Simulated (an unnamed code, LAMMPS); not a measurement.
## Relaxing free surface of aqueous Na+ and formate, 1.1 mol of salt per kg of water, from a frame at 300 K (158 atoms)

How does free surface of aqueous Na+ and formate, 1.1 mol of salt per kg of water, from a frame at 300 K (158 atoms) relax, and what do bonds, charges and levels look like afterwards?

Method: Kohn-Sham DFT, revPBE+D3(BJ), PAW (set soft_2), plane waves, in the unnamed code.

Report form: the programs' logs are mostly left out.

### Step 1. Set-up

The cell holds 158 atoms: 53 O, 1 C, 103 H and 1 Na. Its edges and angles: a = 11.989 Å, b = 11.989 Å, c = 22.940 Å, α = 90.0°, β = 90.0°, γ = 90.0°. 51 H2O, 1 Na+, 1 formate placed at random, at 1.04 g/cm³, as a film with 12 Å of vacuum; overlaps pushed apart, then 10 ps at 340 K with Joung-Cheatham ions (J. Phys. Chem. B 112, 9020 (2008)); MMFF94 bonds, angles, torsions, charges and radii (Halgren, J. Comput. Chem. 17, 490 (1996)) in harmonic and 12-6 forms; SPC/E water (Berendsen, Grigera and Straatsma, J. Phys. Chem. 91, 6269 (1987)). Snapshot after 20 ps at 300 K and fixed volume. Vacuum lies along c.

Limits known from the start: The network of contacts between molecules at the start is that of the classical potential that made the cell. Sampling is at Γ alone, for a cell whose shortest periodic width is 12 Å.

### Step 2. Making the structure

A classical potential makes the cell.

This step: classical MD, Joung-Cheatham ions (J. Phys. Chem. B 112, 9020 (2008)); MMFF94 bonds, angles, torsions, charges and radii (Halgren, J. Comput. Chem. 17, 490 (1996)) in harmonic and 12-6 forms; SPC/E water (Berendsen, Grigera and Straatsma, J. Phys. Chem. 91, 6269 (1987)) (LAMMPS 22 Jul 2025 - Update 4).

Contents of in.lmp:

```
# free surface of aqueous Na+ and formate, 1.1 mol of salt per kg of water
units real
atom_style full
boundary p p p
bond_style harmonic
angle_style harmonic
dihedral_style opls
improper_style harmonic
special_bonds lj 0 0 0.5 coul 0 0 0.75
read_data data.lmp
neigh_modify delay 0 every 1 check yes one 4000
comm_modify cutoff 12.0
timestep 0.5
thermo_style custom step time temp pe press density
thermo_modify norm yes
# push overlapping molecules apart
pair_style soft 2.6
pair_coeff * * 0.0
variable a equal ramp(1,60)
fix ad all adapt 1 pair soft a * * v_a
velocity all create 340 302977 mom yes dist gaussian
fix lim all nve/limit 0.03
fix lan all langevin 340 340 50 302978 zero yes
thermo 1000
run 3000 post no
unfix ad
pair_style lj/cut/coul/long 9.0
pair_modify mix arithmetic
pair_coeff 1 1 0.0763 3.0960   # O
pair_coeff 2 2 0.0678 3.4070   # C
pair_coeff 3 3 0.0216 2.5400   # H
pair_coeff 4 4 0.1553 3.1660   # O
pair_coeff 5 5 0.0000 1.0000   # H
pair_coeff 6 6 0.3526 2.1595   # Na
# [... 19 lines left out ...]
compute msd all msd com yes
thermo 5000
fix md all nvt temp 300 300 100
run 20000 post no
print "== T300: mean square displacement over the hold $(c_msd[4]:%.2f) A^2"
unfix md
uncompute msd
write_dump all custom T300.dump id type xs ys zs modify sort id
```

Started as:

```console
> lmp -in in.lmp -log none -nocite
```

The input also reads data.lmp (atoms, bonds and types; not printed here).

### Step 3. Single point at the start

A single point comes first, to see the forces before anything moves.

Contents of input.yaml:

```yaml
crystal:
  lattice:
    - [11.98938, 0.0, 0.0]
    - [0.0, 11.98938, 0.0]
    - [0.0, 0.0, 22.93968]
  atoms:
    - { symbol: O, position: [0.32465, 0.42708, 0.37669] }
    - { symbol: C, position: [0.40547, 0.38991, 0.34522] }
    - { symbol: O, position: [0.49573, 0.35359, 0.36464] }
    - { symbol: H, position: [0.39568, 0.39347, 0.2964] }
    - { symbol: O, position: [0.81226, 0.99353, 0.6267] }
    - { symbol: H, position: [0.8506, 0.9862, 0.58817] }
    - { symbol: H, position: [0.86556, 0.97405, 0.65864] }
    - { symbol: O, position: [0.3114, 0.30393, 0.52108] }
    - { symbol: H, position: [0.38874, 0.30633, 0.50481] }
    - { symbol: H, position: [0.31484, 0.30689, 0.5646] }
    - { symbol: O, position: [0.56296, 0.85111, 0.40294] }
    - { symbol: H, position: [0.49455, 0.89813, 0.40719] }
    - { symbol: H, position: [0.56435, 0.79342, 0.43441] }
    - { symbol: O, position: [0.39366, 0.95635, 0.69326] }
    - { symbol: H, position: [0.35093, 0.01461, 0.67148] }
    - { symbol: H, position: [0.46576, 0.9414, 0.67279] }
    - { symbol: O, position: [0.487, 0.13681, 0.5573] }
    - { symbol: H, position: [0.55252, 0.16162, 0.58096] }
    - { symbol: H, position: [0.48891, 0.17424, 0.51836] }
    - { symbol: O, position: [0.64653, 0.55634, 0.34419] }
    - { symbol: H, position: [0.59146, 0.61302, 0.33025] }
    - { symbol: H, position: [0.6079, 0.5009, 0.36974] }
    - { symbol: O, position: [0.37472, 0.9746, 0.4328] }
    - { symbol: H, position: [0.31895, 0.93685, 0.40708] }
    - { symbol: H, position: [0.39415, 0.0491, 0.41605] }
    - { symbol: O, position: [0.82324, 0.23253, 0.39876] }
    - { symbol: H, position: [0.80318, 0.20828, 0.35839] }
    - { symbol: H, position: [0.8203, 0.31575, 0.4012] }
    - { symbol: O, position: [0.53804, 0.70355, 0.4902] }
    - { symbol: H, position: [0.48287, 0.64287, 0.48227] }
    - { symbol: H, position: [0.55552, 0.7055, 0.53281] }
    - { symbol: O, position: [0.52192, 0.29887, 0.4717] }
    [... 120 atom lines left out ...]
    - { symbol: H, position: [0.84728, 0.83724, 0.27812] }
    - { symbol: H, position: [0.95361, 0.8477, 0.23397] }
    - { symbol: O, position: [0.6697, 0.20403, 0.6235] }
    - { symbol: H, position: [0.71783, 0.26854, 0.61206] }
    - { symbol: H, position: [0.71626, 0.13501, 0.62607] }
    - { symbol: Na, position: [0.02687, 0.26653, 0.41573] }
kpoints:
  mp_grid: { grid: [1, 1, 1] }
hamiltonian:
  xc: revpbe
  dispersion: d3bj
scf:
  occupations: { method: gaussian, width: 0.05 }
output:
  forces: true
  populations: true
  dos:
    method: { smearing: { sigma: 0.15 } }
    de: 0.1
    projected: { site_lists: { C: [C], H: [H], Na: [Na], O: [O] } }
  eigenvalues: true
```

Started as:

```console
> dft run input.yaml --threads 4 --pin off --max-ram 8192MiB --backend cpu --events-out ev --progress --plain --runs-dir out
```

Run time: 81 s. Hardware: 4 threads of Arm Neoverse N1, shared host; peak memory 3.6 GiB; 5.2 min of CPU time.

Read from the output:

| Item | Value |
| --- | --- |
| free energy | -33555.8890 eV |
| free energy per atom | -212.3790 eV/atom |
| SCF cycles | 9 |
| r.m.s. force component | 0.6047 eV/Å |
| longest force | 2.204 eV/Å |
| Fermi energy | -1.984 eV |
| gap (highest filled to lowest empty level) | 4.225 eV |
| spilling of the projection | 0.01121 |

The r.m.s. force component of 0.60 eV/Å sets the starting point.

Length of the force by element:

| element | coordination | atoms | mean length of the force (eV/Å) | spread | least | most |
| --- | --- | --- | --- | --- | --- | --- |
| C | all | 1 | 2.20 | 0 | 2.20 | 2.20 |
| H | all | 103 | 1.04 | 0.359 | 0.163 | 1.66 |
| Na | all | 1 | 0.198 | 0 | 0.198 | 0.198 |
| O | all | 53 | 0.826 | 0.382 | 0.104 | 1.85 |

### Step 4. Relaxation

With the cell held, the atoms are moved downhill towards a nearby minimum.

input.yaml, the sections that differ from step 3:

```yaml
output:
  forces: true
relax:
  f_tol: 0.03
  max_steps: 200
# crystal, kpoints, hamiltonian, scf: as in step 3
```

It took 71 min on 4 threads; peak memory 3.7 GiB; 4.6 h of CPU time.

The steps of the relaxation (22 of 122):

| step | energy less that of the first step (eV) | largest force component (eV/Å) |
| --- | --- | --- |
| 1 | 0.0000 | 1.9343 |
| 7 | -7.8629 | 0.5302 |
| 13 | -8.6330 | 0.7099 |
| 18 | -8.9962 | 0.2428 |
| 24 | -9.1638 | 0.1479 |
| 30 | -9.1745 | 1.3446 |
| 36 | -9.2795 | 0.3496 |
| 41 | -9.3244 | 0.1433 |
| 47 | -9.3676 | 0.2995 |
| 53 | -9.4298 | 0.2116 |
| 59 | -9.4458 | 0.0261 |
| 64 | -9.4716 | 0.1995 |
| 70 | -9.5196 | 0.1025 |
| 76 | -9.5416 | 0.0813 |
| 82 | -9.5460 | 0.0272 |
| 87 | -9.5481 | 0.0372 |
| 93 | -9.5654 | 0.1000 |
| 99 | -9.6078 | 0.4607 |
| 105 | -9.6378 | 0.0878 |
| 110 | -9.6902 | 0.5811 |
| 116 | -9.7341 | 0.1590 |
| 122 | -9.7458 | 0.0296 |

Relaxation steps 12, 21, 30, 38, 46, 54, 56, 65 and 7 more were tried and not accepted.

The atoms that moved most (Å):

| atom | dx | dy | dz | length |
| --- | --- | --- | --- | --- |
| H112 | -2.555 | 2.077 | -0.302 | 3.307 |
| H63 | 2.369 | -0.599 | -0.588 | 2.513 |
| O110 | -1.820 | 1.468 | 0.128 | 2.342 |
| H70 | 1.968 | 0.001 | 1.215 | 2.313 |
| H154 | -0.049 | -1.618 | 1.627 | 2.295 |
| H39 | -1.819 | 1.391 | -0.093 | 2.292 |
| O89 | -0.751 | 1.983 | 0.810 | 2.270 |
| H6 | -1.425 | 1.554 | 0.641 | 2.204 |

The relaxation changed the energy by -61.7 meV/atom, and atoms moved by 1.1 Å r.m.s., 3.3 Å at most.

### Step 5. Structure statistics after relaxation

Bonds before and after, by the cutoffs listed below:

| pair | bonds before | bonds after | mean before (Å) | mean after (Å) | spread before (Å) | spread after (Å) |
| --- | --- | --- | --- | --- | --- | --- |
| H-O | 102 | 102 | 1.000 | 0.988 | 0.000 | 0.008 |
| H-C | 1 | 1 | 1.127 | 1.113 | 0.000 | 0.000 |
| O-C | 2 | 2 | 1.268 | 1.270 | 0.020 | 0.005 |
| O-Na | 7 | 5 | 2.488 | 2.424 | 0.148 | 0.029 |

Normalised to the volume that the atoms fill. Pair distribution functions g(r), in bins of 0.2 Å:

| r (Å) | total | H-H | H-O | H-C | H-Na | O-O | O-C |
| --- | --- | --- | --- | --- | --- | --- | --- |
| 0.90 | 6.60 | 0.00 | 15.10 | 0.00 | 0.00 | 0.00 | 0.00 |
| 1.10 | 0.56 | 0.00 | 1.17 | 6.40 | 0.00 | 0.00 | 0.00 |
| 1.30 | 0.08 | 0.00 | 0.00 | 0.00 | 0.00 | 0.00 | 19.35 |
| 1.50 | 1.34 | 3.17 | 0.00 | 0.00 | 0.00 | 0.00 | 0.00 |
| 1.70 | 1.00 | 0.12 | 2.17 | 0.00 | 0.00 | 0.00 | 0.00 |
| 1.90 | 0.74 | 0.00 | 1.69 | 0.00 | 0.00 | 0.00 | 0.00 |
| 2.10 | 0.71 | 1.11 | 0.54 | 0.00 | 0.00 | 0.00 | 0.00 |
| 2.30 | 1.17 | 2.57 | 0.08 | 0.00 | 0.00 | 0.12 | 0.00 |
| 2.50 | 0.75 | 1.61 | 0.00 | 3.87 | 0.00 | 0.00 | 0.00 |
| 2.70 | 0.93 | 0.84 | 0.08 | 3.36 | 2.19 | 4.44 | 0.00 |
| 2.90 | 0.93 | 0.69 | 0.72 | 0.00 | 4.84 | 2.51 | 0.00 |
| 3.10 | 1.58 | 0.88 | 2.55 | 0.81 | 2.58 | 0.55 | 0.00 |
| 3.30 | 1.48 | 1.07 | 2.08 | 0.71 | 1.43 | 0.70 | 4.19 |
| 3.50 | 1.27 | 1.14 | 1.53 | 0.69 | 0.67 | 0.77 | 2.50 |
| 3.70 | 1.23 | 1.23 | 1.29 | 0.60 | 1.14 | 0.99 | 3.44 |
| 3.90 | 1.06 | 1.29 | 0.81 | 2.17 | 1.05 | 1.13 | 0.00 |
| 4.10 | 1.15 | 1.18 | 1.03 | 1.93 | 0.50 | 1.46 | 0.00 |
| 4.30 | 1.12 | 1.19 | 0.99 | 1.73 | 0.44 | 1.40 | 0.86 |
| 4.50 | 1.09 | 1.18 | 0.96 | 0.79 | 1.23 | 1.27 | 1.56 |
| 4.70 | 1.05 | 1.10 | 1.04 | 0.00 | 1.49 | 0.94 | 0.72 |
| 4.90 | 1.02 | 1.01 | 1.00 | 0.69 | 2.37 | 1.16 | 0.00 |
| 5.10 | 1.03 | 0.94 | 1.11 | 0.94 | 2.47 | 0.96 | 0.62 |
| 5.30 | 1.03 | 0.99 | 1.11 | 1.72 | 1.45 | 0.76 | 1.73 |
| 5.50 | 0.93 | 0.92 | 1.00 | 0.53 | 0.81 | 0.72 | 0.53 |
| 5.70 | 1.05 | 1.04 | 1.08 | 1.26 | 0.74 | 0.95 | 1.43 |
| 5.90 | 0.94 | 0.97 | 0.90 | 0.69 | 0.23 | 1.06 | 0.92 |
| 6.10 | 0.93 | 0.95 | 0.93 | 0.44 | 0.44 | 0.97 | 0.43 |
| 6.30 | 0.99 | 1.01 | 0.91 | 1.62 | 0.82 | 1.15 | 1.98 |

Bonds by pair of elements; cutoffs follow the first minimum of g(r), held within bounds set by covalent radii, and pairs that aren't listed don't count as bonded:

| pair A-B | cutoff (Å) | bonds | mean length (Å) | spread (Å) | shortest (Å) | B about A | A about B |
| --- | --- | --- | --- | --- | --- | --- | --- |
| H-O | 1.21 | 102 | 0.988 | 0.008 | 0.969 | 0.99 | 1.93 |
| H-C | 1.34 | 1 | 1.11 | 0 | 1.11 | 0.01 | 1 |
| O-C | 1.68 | 2 | 1.27 | 0.005 | 1.26 | 0.038 | 2 |
| O-Na | 2.88 | 5 | 2.42 | 0.029 | 2.39 | 0.094 | 5 |

How many atoms have how many bonded neighbours:

| element | mean | 1 | 2 | 3 | 5 |
| --- | --- | --- | --- | --- | --- |
| C | 3 | 0 | 0 | 1 | 0 |
| H | 1 | 103 | 0 | 0 | 0 |
| Na | 5 | 0 | 0 | 0 | 1 |
| O | 2.06 | 2 | 46 | 5 | 0 |

Bond angles (no mean is given where the spread exceeds 20°):

| angle | count | mean (°) | spread (°) |
| --- | --- | --- | --- |
| H-O-H | 51 | 104 | 1.9 |
| O-Na-O | 10 | - | - |
| H-O-Na | 10 | 111 | 10.5 |
| H-C-O | 2 | 117 | 0.3 |
| O-C-O | 1 | 126 | 0 |

Hydrogen bonds between water molecules (O–O under 3.5 Å, H–O···O angle under 30°):

| hydrogen bonds to other water | molecules |
| --- | --- |
| 0 | 0 |
| 1 | 2 |
| 2 | 4 |
| 3 | 12 |
| 4 | 31 |
| 5 | 2 |

First shells of the ions:

| ion | count | shell | mean number |
| --- | --- | --- | --- |
| Na | 1 | water O within 3.1 A | 5 |

Bond length by coordination (bonds to H left out):

| element | coordination | atoms | mean bond length (Å) |
| --- | --- | --- | --- |
| O | 1 | 2 | 1.27 |
| O | 3 | 5 | 2.42 |

By these cutoffs all C atoms have 3, all H atoms have 1, all Na atoms have 5 and 87 % of O atoms have 2 bonded neighbours. The H-O-H angle averages 104° with a spread of 1.9°. The 51 water molecules hold 3.53 hydrogen bonds each to other water on average, with a mean O–O distance of 2.81 Å. Ion shells in this frame: Na 5.0 (water O within 3.1 Å).

[end of part 1 of 2]

[Logs are printed without paths, hosts, clocks, repeated set-up lines and the standing remarks that a program may print on its own settings, such as how far it seeks lower states.]

[Hosts, paths, dates, database ids (printed as entryN), source tags and the programs' standing remarks are cut or masked in the printed files.]

[The MMFF94 radii named for the starting cell were scaled by 0.96; in molecules described by MMFF94, hydrogen bound to N, O or S took a small fixed 12-6 site in their place.]
